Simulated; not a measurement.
# HgS (P3_221): band gap by G0W0 on PBE

How far does one-shot GW move the PBE gap of HgS (P3_221)?

Calculated with an electronic-structure code; PBE, then G0W0 on it, plane waves, PAW.

### 1. Set-up

It takes space group P3_221 (No. 154, trigonal). The conventional cell has a = 4.431 Å, b = 4.431 Å, c = 9.746 Å, α = 90.00°, β = 90.00°, γ = 120.00°. Nearest to Hg lie 2 S at 2.39 Å. Nearest to S lie 2 Hg at 2.39 Å. Farther neighbours and most contacts between anions are not listed.

The cell and positions are those that the Materials Project relaxed with its own functionals (PBE, PBE+U or r2SCAN), kept fixed. Spin-orbit coupling is left out unless a step names it. The default PAW set here is soft_2. Its files were made with PBE.

### 2. The PBE band structure

Levels along a band path and on the mesh show where this functional puts the band edges.

This step: DFT, PBE, plane waves, PAW.

Contents of input.yaml:

```yaml
crystal:
  lattice:
    - [4.4307081365, 0.0, 0.0]
    - [-2.2153540683, 3.837105803, 0.0]
    - [0.0, 0.0, 9.745591]
  atoms:
    - { symbol: Hg, position: [0.24155, 0.0, 0.66666667] }
    - { symbol: Hg, position: [0.75845, 0.75845, 0.0] }
    - { symbol: Hg, position: [0.0, 0.24155, 0.33333333] }
    - { symbol: S, position: [0.543488, 0.0, 0.16666667] }
    - { symbol: S, position: [0.456512, 0.456512, 0.5] }
    - { symbol: S, position: [0.0, 0.543488, 0.83333333] }
kpoints:
  mp_grid: { grid: [6, 6, 2] }
  band_path:
    path:
      - [[0.0, 0.0, 0.0], [0.5, 0.0, 0.0], [0.33333333, 0.33333333, 0.0], [0.0, 0.0, 0.0], [0.0, 0.0, 0.5], [0.5, 0.0, 0.5], [0.33333333, 0.33333333, 0.5], [0.0, 0.0, 0.5]]
      - [[0.5, 0.0, 0.5], [0.5, 0.0, 0.0]]
      - [[0.33333333, 0.33333333, 0.5], [0.33333333, 0.33333333, 0.0]]
    npoints: 10
hamiltonian:
  xc: pbe
scf:
  occupations: { method: fermi_dirac, width: 0.02 }
  n_extra_bands: 6
output:
  eigenvalues: true
  write_density: true
  write_potential: true
  elf: true
  volumetric_format: npy
```

The run is started by

```sh
dft run input.yaml --threads 3 --pin off --max-ram 64512MiB --backend cuda --events-out ev --progress --plain --runs-dir out --devices 1 --max-vram 24GiB  # rebuilt from the run's record
```

Numbers of over 12 decimals in the logs are rounded to 6 here.

Output:

```text
scf.n_extra_bands = 6 over 39 filled bands (N_el = 78.0): the run solves 45 bands
GPUs: using 1 of 1 available (devices: 1).
Engine: dft, x86_64-unknown-linux-gnu
Pseudopotentials: kind: paw
Pseudopotential: Hg, paw, valence charge 20, recommended cutoff 420 eV (normal), Hg.paw
Pseudopotential: S, paw, valence charge 6, recommended cutoff 420 eV (normal), S.paw
Functional definition: PBE
  parameter kappa = 0.804
  parameter beta = 0.066725
  exchange = pbe_x(kappa = kappa, mu = beta*pi^2/3)
  correlation = pbe_c(beta = beta)
device memory: the entry about to start is reckoned to put 3.4 GiB on a device that reports 68.4 GiB free (of which the cap on the GPU budget leaves the run 24.0 GiB)
GPU FFT provider: cuFFT
GPU libraries: cuBLAS 13.8.2, cuFFT 12.4.0, cuSOLVER 12.3.4
Crystal: 6 atoms, lattice volume = 165.686 Å³
Basis set: ecut = 420 eV, 3267 PW (Γ)
Bands: 45, of which v1, the nominal top of the filled ones, is band 39 counted from 1 (38 counted from 0)
Symmetry: 6 space group operations
Space group: P3221 (ITA 154), of the structure as read, at distance tolerance 5.5e-5 Å
k-points: 14 of 72 (time reversal used)
Non-local potential: Hg, projectors of the file, l = 0: 3, l = 1: 2, l = 2: 2, l = 3: 1
Non-local potential: S, projectors of the file, l = 0: 2, l = 1: 2, l = 2: 2
PAW form: soft (Blöchl's): semilocal exchange-correlation on the pseudo side does not see the compensation charge
PAW one-centre angular grid: Hg, 590 points (default); XC on 64 Gauss nodes
PAW one-centre angular grid: S, 110 points (default); XC on 64 Gauss nodes
Initial density: superposition of atomic densities (neutral atoms: chi_scale 0, normalization atom), corrected by the library's trained network
Initial wavefunctions: pseudopotential atomic-orbital guess
GPU buffer pool allocated for 64800 grid points (all kernels)
GPU transforms: local potential and band sums: pruned to the plane-wave sphere, on 30×30×72
Functional: x = pbe(κ = 0.804, μ = 0.219515), c = pbe(β = 0.066725)
SCF iter   1: F=—  HF=-44147.459222 eV  |F-HF|=—  |Δ(HF+E_count)|=         —  Δρ=1.26e-3  dr2=2.20e-3  ethr=1.77e-3  ⟨swp⟩=7.3  Hψ=2577  notcnv=0
preconditioner: auto → Resta (q_TF=auto, 2.406 Å⁻¹)  ε∞=6.2  [insulator: Δε(μ)=1.702 eV  Ē_g=9.301 eV  σ=0.020 eV  W_gap=1.00  n_scr=36 (ndim 8)  ℏωp=21.2 eV  f_vac=0.078  D(μ)=0.00/eV (n_scr^D=0)  ε∞_Penn≈6.2]
SCF iter   2: F=—  HF=-44147.460185 eV  |F-HF|=—  |Δ(HF+E_count)|=   9.63e-4  Δρ=6.64e-4  dr2=3.81e-4  ethr=2.82e-6  ⟨swp⟩=2.0  Hψ=1165  notcnv=0  defer=16
SCF iter   3: F=—  HF=-44147.461208 eV  |F-HF|=—  |Δ(HF+E_count)|=   1.02e-3  Δρ=1.91e-4  dr2=5.16e-5  ethr=4.89e-7  ⟨swp⟩=2.3  Hψ=900  notcnv=0  defer=16
SCF iter   4: F=—  HF=-44147.461765 eV  |F-HF|=—  |Δ(HF+E_count)|=   5.57e-4  Δρ=4.24e-5  dr2=3.12e-6  ethr=6.61e-8  ⟨swp⟩=2.0  Hψ=974  notcnv=0  defer=16
SCF iter   5: F=—  HF=-44147.461770 eV  |F-HF|=—  |Δ(HF+E_count)|=   4.42e-6  Δρ=1.41e-5  dr2=4.03e-7  ethr=3.99e-9  ⟨swp⟩=2.0  Hψ=985  notcnv=0  defer=16
SCF iter   6: F=-44147.461770 eV  HF=-44147.461770 eV  |F-HF|=2.56e-8  |Δ(HF+E_count)|=   3.85e-7  Δρ=3.83e-6  dr2=3.14e-8  ethr=1.28e-10  ⟨swp⟩=7.1  Hψ=1876  notcnv=0
SCF 1 converged in 6 iterations: F = -44147.461770 eV  dr2 = 3.14e-8
  greatest PAW one-centre occupation: 1.000 electrons in one spin orbital (limit 2), on the Hg atom at site 0 (counted from 0), in its partial waves of l = 0
device memory: the entry about to start is reckoned to put 7.2 GiB on a device that reports 68.4 GiB free (of which the cap on the GPU budget leaves the run 24.0 GiB)
NSCF: frozen V_eff on 93 k-points, pencils in batches of 32, up to order 200
SCF converged after 6 iterations
Free energy (F): -44147.461770 eV
Harris-Foulkes:  -44147.461770 eV  (|F-HF|=2.56e-8)
Internal energy: -44147.461770 eV  (E = F + TS)
E sigma→0 (E₀):  -44147.461770 eV
Fermi energy:    7.346603 eV
--- Per-component energies (eV) ---
  E_band       = -1584.707767
  E_kinetic    = 2124.778520
  E_local      = -10643.180539  (includes V_loc(G=0)·N_el)
  E_nonlocal   = 303.189149
  E_hartree    = 4506.395079
  E_xc         = -949.233842
  E_vxc        = -1044.425660  (∫ρ·V_xc dr)
  E_paw        = -31633.430419  (= ΣΔE_a)
  E_vpaw       = -1337.863198  (= ΣTr[D̂ρ^β])
  E_aug_tail   = 0.002785  (compensation charges beyond the density's cutoff)
  E_ewald      = -7855.982503
  E_smearing   = -0.000000  (= −TS)
  E_closure    = -0.000000  (closes the sum)
  Σ components = -44147.461770   (vs F -44147.461770, Δ=0.00e0)
--- Band table (eV; the first three rows and the last of 14) ---
  k-point 0: bands = [... 35 lower, 5.2782, 6.3829, 6.4735, 6.4735, 8.1823, 9.9375, 9.9375, 11.1694, ... 2 higher]
  k-point 1: bands = [... 35 lower, 5.3499, 6.4197, 6.4852, 6.4852, 8.9604, 8.9604, 9.7233, 11.0331, ... 2 higher]
  k-point 2: bands = [... 35 lower, 5.4353, 5.9977, 6.2245, 6.4198, 8.5454, 10.0499, 10.2839, 10.7930, ... 2 higher]
  k-point 13: bands = [... 35 lower, 4.7753, 5.1984, 5.1984, 5.9864, 9.5588, 9.9224, 9.9224, 11.3951, ... 2 higher]
```

It took 3.5 s on 1 × NVIDIA H100 80GB HBM3 (shared by 3 runs) with 3 threads of AMD EPYC 7R13 (Zen 3), shared host; peak memory 1 GiB.

Reading the cycles: dr2 is the Hartree energy of the density residual (eV), the measure of convergence; HF is the Harris–Foulkes estimate of the energy, which meets the free energy F at convergence.

This step gave:

```yaml
filled_bands: 39
gap: 1.681 eV
valence_top_at: k = (0.000, 0.000, 0.300)
conduction_bottom_at: Γ
least_direct_gap: 1.709 eV
```

Over mesh and path the gap is 1.681 eV, from k = (0.000, 0.000, 0.300) to k = Γ. The least direct gap found is 1.709 eV, at k = Γ. On the 6×6×2 mesh alone the same run gives 1.697 eV, so that mesh misses an edge of PBE: 1.697 − 1.681 = +0.016 eV.

Electronic bands along the path, in eV, zero at the top of the highest nominally filled band:

```tsv
point	band 36	band 37	band 38	band 39	band 40	band 41	band 42	band 43
Γ	-1.22	-0.12	-0.03	-0.03	1.68	3.44	3.44	4.67
halfway	-1.28	-0.77	-0.39	-0.16	2.45	3.26	3.79	4.02
M	-1.57	-0.75	-0.53	-0.40	2.26	3.13	3.29	3.55
halfway	-1.58	-0.76	-0.65	-0.58	2.49	3.05	3.47	4.18
K	-2.12	-0.79	-0.58	-0.58	2.84	2.98	2.98	5.22
halfway	-1.35	-0.74	-0.74	-0.19	2.70	3.19	3.68	4.49
Γ	-1.22	-0.12	-0.03	-0.03	1.68	3.44	3.44	4.67
halfway	-1.18	-0.08	-0.06	0.00	1.91	3.07	3.34	4.51
A	-1.15	-0.08	-0.02	-0.02	2.46	2.46	3.22	4.53
halfway	-1.25	-0.62	-0.43	-0.20	2.63	2.91	3.73	4.12
L	-1.47	-1.37	-0.46	-0.45	2.35	3.05	3.33	4.01
halfway	-1.69	-1.35	-0.78	-0.44	2.68	3.05	3.75	4.05
H	-1.73	-1.30	-1.30	-0.51	3.06	3.42	3.42	4.89
halfway	-1.31	-0.66	-0.54	-0.33	2.70	2.95	3.71	4.58
A	-1.15	-0.08	-0.02	-0.02	2.46	2.46	3.22	4.53
jump to L	-1.47	-1.37	-0.46	-0.45	2.35	3.05	3.33	4.01
halfway	-1.54	-1.02	-0.51	-0.41	2.48	2.75	3.49	3.77
M	-1.57	-0.75	-0.53	-0.40	2.26	3.13	3.29	3.55
jump to H	-1.73	-1.30	-1.30	-0.51	3.06	3.42	3.42	4.89
halfway	-1.89	-1.01	-1.00	-0.46	2.96	3.08	3.27	5.07
K	-2.12	-0.79	-0.58	-0.58	2.84	2.98	2.98	5.22
```

Valence density in the ac plane at fractional y = 1.000, with atoms of Hg and S within 0.2 Å of it. It is the smooth field of the valence electrons, not physical close to the nuclei.

Values in e/Å³, 24 rows by 14 columns, each cell a mean:
```
 0  0  0  0  0  0  0  0  0  0  0  1  1  1
 0  0  0  0  0  0  0  0  0  0  0  0  0  0
 0  0  0  0  0  0  0  0  0  0  0  0  0  0
 0  0  0  0  0  0  0  0  0  0  0  0  0  0
 0  0  0  0  0  0  0  0  0  0  0  0  0  0
 0  0  1  2  1  1  0  0  0  0  0  0  0  0
 0  2  5  8  6  3  1  0  0  0  0  0  0  0
 1  4 10 15 13  6  2  0  0  0  0  0  0  0
 1  3  8 12 10  5  1  0  0  0  0  0  0  0
 0  1  3  4  3  2  0  0  0  0  0  0  0  0
 0  0  0  1  0  0  0  0  0  0  0  0  0  0
 0  0  0  0  0  0  0  0  0  0  0  0  0  0
 0  0  0  0  0  0  0  0  0  0  0  0  0  0
 0  0  0  0  0  0  0  0  0  0  0  0  0  0
 0  0  0  0  0  0  0  0  0  0  0  0  1  1
 0  0  0  0  0  0  0  0  0  0  0  1  1  1
 0  0  0  0  0  0  0  0  0  0  0  1  1  1
 0  0  0  0  0  0  0  1  1  1  0  0  0  0
 0  0  0  0  0  1  1  1  1  1  1  0  0  0
 0  0  0  0  0  1  1  0  0  1  1  0  0  0
 0  0  0  0  0  1  1  1  1  1  1  0  0  0
 0  0  0  0  0  0  1  1  1  1  1  0  0  0
 0  0  0  0  0  0  0  0  0  0  0  1  1  1
 0  0  0  0  0  0  0  0  0  0  0  1  1  1
```
Columns run along a (4.4 Å), rows up along c (9.7 Å). Atoms in or near the plane, at fractional coordinates: Hg at (0.24, 0.67), S at (0.54, 0.17).

ELF in the ac plane at fractional y = 1.000, with atoms of Hg and S within 0.2 Å of it. It is the smooth field of the valence electrons, not physical close to the nuclei.

Ten even steps from '_' (0.01) to '@' (0.89), each cell a mean:
```
--::..__________..::--======
::::..____________..::------
..........__________........
____........________________
....::::::::..______________
::----==----::..__________..
--==++**++++==::..______..::
==++**##**++==--..______..--
==++++##**++==--..______..::
--====++++==--::..________..
..::::----::::..____________
__....::....________________
____......______________....
::....____________....::::::
--::..____________::::--==--
----..________....::::--====
--::..____::==++==--::----==
::..__..==##%%%%%%##++--::--
..____--%%@@%%****%%%%++::..
______++@@@@**....++##**--..
______++@@@@##----##%%++--..
::..__::**@@@@%%%%%%##==::::
--::____::++######++--::----
----..____..::::::::::--====
```
Columns run along a (4.4 Å), rows up along c (9.7 Å). Atoms in or near the plane, at fractional coordinates: Hg at (0.24, 0.67), S at (0.54, 0.17).

### 3. One-shot GW

G0W0 replaces the xc potential by a self-energy built once from the orbitals of the start. Levels are corrected in the window of bands that the input names, at points of the mesh.

This step: G0W0 on PBE, plane waves, PAW.

input.yaml, the sections that differ from step 2:

```yaml
kpoints:
  mp_grid: { grid: [6, 6, 2] }
scf:
  occupations: { method: fixed }
gw:
  n_empty_bands: 985
  ecut_chi: 190.0
  qp_bands: [v2, c2]
  qp_kpoints: band_edges
  screening: { model: contour_deformation }
# crystal, hamiltonian: as in step 2
# output: removed
```

Output:

```text
GPUs: using 1 of 1 available (devices: 1).
[...]
GPU FFT provider: cuFFT
GPU libraries: cuBLAS 13.8.2, cuFFT 12.4.0, cuSOLVER 12.3.4
Crystal: 6 atoms, lattice volume = 165.686 Å³
Basis set: ecut = 420 eV, 3267 PW (Γ)
Bands: 47, of which v1, the nominal top of the filled ones, is band 39 counted from 1 (38 counted from 0)
Symmetry: 6 space group operations
[...]
k-points: 14 of 72 (time reversal used)
[...]
GPU buffer pool allocated for 64800 grid points (all kernels)
[...]
SCF iter   1: F=—  HF=-44147.460538 eV  |F-HF|=—  |Δ(HF+E_count)|=         —  Δρ=1.25e-3  dr2=2.07e-3  ethr=1.77e-3  ⟨swp⟩=5.0  Hψ=2412  notcnv=0  defer=76
[...]
SCF iter   6: F=-44147.461770 eV  HF=-44147.461770 eV  |F-HF|=2.42e-8  |Δ(HF+E_count)|=   3.34e-7  Δρ=3.52e-6  dr2=2.54e-8  ethr=1.28e-10  ⟨swp⟩=10.1  Hψ=2487  notcnv=0
SCF 1 converged in 6 iterations: F = -44147.461770 eV  dr2 = 2.54e-8
[...]
NSCF: frozen V_eff on 14 k-points
the band table was solved once the SCF had ended and its energy, with any forces and stress, was formed, with the checks that follow a solve (2529 applications of the Hamiltonian). They found nothing against the state; the energy, forces and stress were not computed again (output.eigenvalues in the input reference)
[...]
G₀W₀ screening: q 1/14
[... further progress lines ...]
SCF converged after 6 iterations
Free energy (F): -44147.461770 eV
[...]
Internal energy: -44147.461770 eV  (E = F + TS)
E sigma→0 (E₀):  -44147.461770 eV
Fermi energy:    6.485242 eV
[...]
--- Band table (eV; the first three rows and the last of 14) ---
  k-point 0: bands = [... 35 lower, 5.2782, 6.3829, 6.4735, 6.4735, 8.1823, 9.9375, 9.9375, 11.1694, ... 4 higher]
  k-point 1: bands = [... 35 lower, 5.3499, 6.4197, 6.4852, 6.4852, 8.9604, 8.9604, 9.7233, 11.0331, ... 4 higher]
  k-point 2: bands = [... 35 lower, 5.4353, 5.9977, 6.2245, 6.4198, 8.5454, 10.0499, 10.2839, 10.7930, ... 4 higher]
  k-point 13: bands = [... 35 lower, 4.7753, 5.1984, 5.1984, 5.9864, 9.5588, 9.9224, 9.9224, 11.3951, ... 4 higher]
--- G₀W₀: contour deformation, 7 samples at zero and on the imaginary axis and 1 off it, 72 q-points, 985 empty bands' worth ---
  eigenvalues of the whole cell's RPA ε∞ on this k-mesh (on a slab, of 1 + 4πα/V) = 5.5315, 5.5315, 7.7121; static W/v taken at q = 0 is 0.155817
  gw.qp_kpoints: band_edges: 14 of 14 stored k-points solved, in 1 pass; an edge of the gap read off the rows below is read off those points alone
    ik  band        ε_KS         Σx   Σc(E_QP)       V_xc       Z   E_QP_lin       E_QP  E_QP is
     0    38      6.4735   -19.8649     2.3265   -16.7529  0.7299     5.6741     5.6881  root
     0    39      6.4735   -19.8649     2.3265   -16.7529  0.7299     5.6741     5.6881  root
     0    40      8.1823   -14.5419    -2.9386   -17.6580  0.7697     8.3601     8.3597  root
     0    41      9.9375    -9.7560    -3.8219   -13.7636  0.7740    10.1238    10.1232  root
     1    38      6.4852   -20.0208     2.3497   -16.8784  0.7301     5.6783     5.6926  root
     1    39      6.4852   -20.0208     2.3497   -16.8784  0.7301     5.6783     5.6926  root
     1    40      8.9604   -13.1450    -3.5189   -16.9192  0.7650     9.2166     9.2157  root
     1    41      8.9604   -13.1450    -3.5189   -16.9192  0.7650     9.2166     9.2157  root
     2    38      6.2245   -19.5243     2.4408   -16.2847  0.7262     5.4096     5.4257  root
     2    39      6.4198   -19.5222     2.3290   -16.4016  0.7289     5.6136     5.6283  root
     2    40      8.5454   -13.0771    -3.3090   -16.5839  0.7693     8.7436     8.7432  root
     2    41     10.0499   -11.5361    -4.1511   -16.0390  0.7544    10.4043    10.4017  root
     3    38      6.1940   -19.0661     2.4584   -15.8122  0.7231     5.3821     5.3985  root
     3    39      6.4192   -19.9514     2.3172   -16.8416  0.7316     5.6122     5.6265  root
     3    40      9.1369   -12.7173    -3.6776   -16.6695  0.7640     9.4126     9.4114  root
     3    41      9.2209   -12.4725    -3.7008   -16.4332  0.7639     9.4819     9.4808  root
     4    38      6.0346   -19.5778     2.4381   -16.3385  0.7267     5.2168     5.2333  root
     4    39      6.2315   -19.3607     2.3503   -16.2056  0.7286     5.4106     5.4267  root
     4    40      9.1385   -11.4533    -3.6752   -15.3973  0.7688     9.4084     9.4074  root
     4    41      9.5354   -11.1875    -3.9037   -15.3592  0.7646     9.8046     9.8034  root
     5    38      6.0068   -18.7735     2.4361   -15.5426  0.7225     5.1949     5.2120  root
     5    39      6.1949   -19.4561     2.3548   -16.3010  0.7288     5.3788     5.3947  root
     5    40      9.0107   -11.9952    -3.6701   -15.9413  0.7699     9.2878     9.2867  root
     5    41      9.4724   -10.6371    -3.8257   -14.7136  0.7687     9.7242     9.7232  root
     6    38      5.9734   -19.6844     2.4284   -16.4585  0.7275     5.1595     5.1759  root
     6    39      6.0999   -19.3404     2.3879   -16.1408  0.7277     5.2713     5.2881  root
     6    40      8.7639    -9.6661    -3.5658   -13.4316  0.7823     8.9640     8.9635  root
     6    41      9.6347   -11.6957    -3.9463   -15.9519  0.7617     9.9463     9.9446  root
     7    38      6.0425   -18.9720     2.3583   -15.8084  0.7264     5.2204     5.2372  root
     7    39      6.0538   -19.0660     2.3500   -15.9268  0.7262     5.2487     5.2646  root
     7    40      8.8512   -11.8393    -3.5696   -15.6648  0.7728     9.1080     9.1071  root
     7    41      9.5492   -11.5375    -3.8051   -15.6578  0.7600     9.8660     9.8644  root
     8    38      5.7631   -19.0247     2.3688   -15.8531  0.7277     4.9426     4.9602  root
     8    39      6.3127   -19.4307     2.3496   -16.2826  0.7284     5.4988     5.5143  root
     8    40      9.2056   -12.2340    -3.7271   -16.2073  0.7641     9.4528     9.4519  root
     8    41      9.6864   -11.2788    -3.9994   -15.6203  0.7599    10.0307    10.0286  root
     9    38      5.9579   -19.0446     2.4115   -15.8264  0.7256     5.1337     5.1512  root
     9    39      6.1690   -19.3264     2.3850   -16.1428  0.7282     5.3544     5.3705  root
     9    40      9.1996   -11.6712    -3.7597   -15.6951  0.7672     9.4649     9.4639  root
     9    41      9.4560   -11.5612    -3.8944   -15.7393  0.7663     9.7410     9.7396  root
[...]
11    38      5.7521   -18.8314     2.4278   -15.6001  0.7241     4.9302     4.9486  root
    11    39      6.0684   -19.2157     2.3093   -16.1020  0.7297     5.2478     5.2640  root
    11    40      9.1729   -11.0181    -3.7511   -15.0249  0.7715     9.4296     9.4286  root
    11    41      9.5809   -11.0417    -3.8723   -15.2173  0.7635     9.8858     9.8843  root
    12    38      5.9176   -19.2966     2.2625   -16.2434  0.7304     5.1116     5.1269  root
    12    39      5.9176   -19.2966     2.2625   -16.2434  0.7304     5.1116     5.1269  root
    12    40      9.3416   -10.1826    -3.9137   -14.3566  0.7776     9.6029     9.6019  root
    12    41      9.4768   -10.2865    -3.9424   -14.5263  0.7699     9.7756     9.7742  root
    13    38      5.1984   -18.0885     2.7049   -14.5832  0.7097     4.3716     4.3980  root
    13    39      5.9864   -18.9958     2.2252   -15.9498  0.7335     5.1487     5.1657  root
    13    40      9.5588   -10.7720    -3.8442   -14.9242  0.7647     9.8683     9.8668  root
    13    41      9.9224   -11.8559    -4.1165   -16.3139  0.7532    10.2663    10.2639  root
```

The job ended after 2.2 min (1 × NVIDIA H100 80GB HBM3 (shared by 3 runs) with 3 threads; peak memory 4 GiB; 4.1 min of CPU time).

This step gave:

```yaml
bands_summed: 1024
rpa_eps_infinity_on_this_mesh_eigenvalues: 5.532, 5.532, 7.712
plane_waves_in_the_screening_matrix: 969
q_points_in_the_mesh: 72
g0w0_gap_over_the_corrected_points: 2.667 eV
k_of_the_valence_top: 0, 0, -0.5
k_of_the_conduction_bottom: 0, 0, 0
starting_gap_on_the_mesh: 1.697 eV
z_at_the_valence_top: 0.7301
z_at_the_conduction_bottom: 0.7697
least_direct_g0w0_gap_over_the_corrected_points: 2.672 eV
```

Over all 14 irreducible mesh points the G0W0 gap is 2.667 eV, from k = (0.000, 0.000, -0.500) to k = Γ. The PBE gap of this run on the mesh is 1.697 eV. The two states that bound the G0W0 gap lie that far apart at the start, so the correction of the gap is 2.667 − 1.697 = +0.970 eV.

Labels follow the order of the start: v1 is the top filled band, c1 the lowest empty one; levels that stay degenerate share a row, the window can cut a multiplet, doubted levels are not marked in this list, bands outside the window were not corrected, and the list may be a part of the corrected levels. Levels before and after the correction, in eV, zero at the valence-band top of each column:

```tsv
	conduction bottom	valence top
Kohn-Sham	1.70	0.00
G0W0	2.67	0.00
```

```tsv
	level	occupation	energy (eV)
Kohn-Sham	Γ v2-v1	2	-0.012
Kohn-Sham	Γ c1	0	1.697
Kohn-Sham	Γ c2	0	3.452
Kohn-Sham	(0 0 -0.5) v2-v1	2	0.000
Kohn-Sham	(0 0 -0.5) c1-c2	0	2.475
G0W0	Γ v2-v1	2	-0.004
G0W0	Γ c1	0	2.667
G0W0	Γ c2	0	4.431
G0W0	(0 0 -0.5) v2-v1	2	0.000
G0W0	(0 0 -0.5) c1-c2	0	3.523
```

The parts of the quasiparticle energy for the two states that bound the G0W0 gap, in eV on the run's own scale (QP = start + Σx + Σc − Vxc, with Σc at the quasiparticle energy):

```tsv
edge	k	band	start	Σx	Σc	Vxc	Z	QP
valence top	(0.000, 0.000, -0.500)	38	6.485	−20.021	2.350	−16.878	0.730	5.693
conduction bottom	Γ	40	8.182	−14.542	−2.939	−17.658	0.770	8.360
```

[end of part 1 of 2]

[Paths, hosts, dates, memory and timing lines, banners, echoed tables and standing remarks are left out of the program output.]

[Logs are printed without paths, hosts, clocks, repeated set-up lines and the standing remarks that a program may print on its own settings, such as how far it seeks lower states.]

[Runs of the session that timed out or met a known fault of the program may be left out.]

[Cells called generated may have been cut or substituted from an entry of the Crystallography Open Database or the Materials Project.]

[Hosts, paths, dates, database ids (printed as entryN), source tags and the programs' standing remarks are cut or masked in the printed files.]

[Where an RPA ε∞ is given, it is that of the G0W0 mesh and is not shown converged in it. Names of k-points follow the symmetry that the program found, which can be lower than the space group named. Band edges on a path are those of the sampled points; other points can move an edge, and change direct to indirect where valleys lie close.]

[Hybrid gaps are those of their k-mesh and are not shown converged in it.]
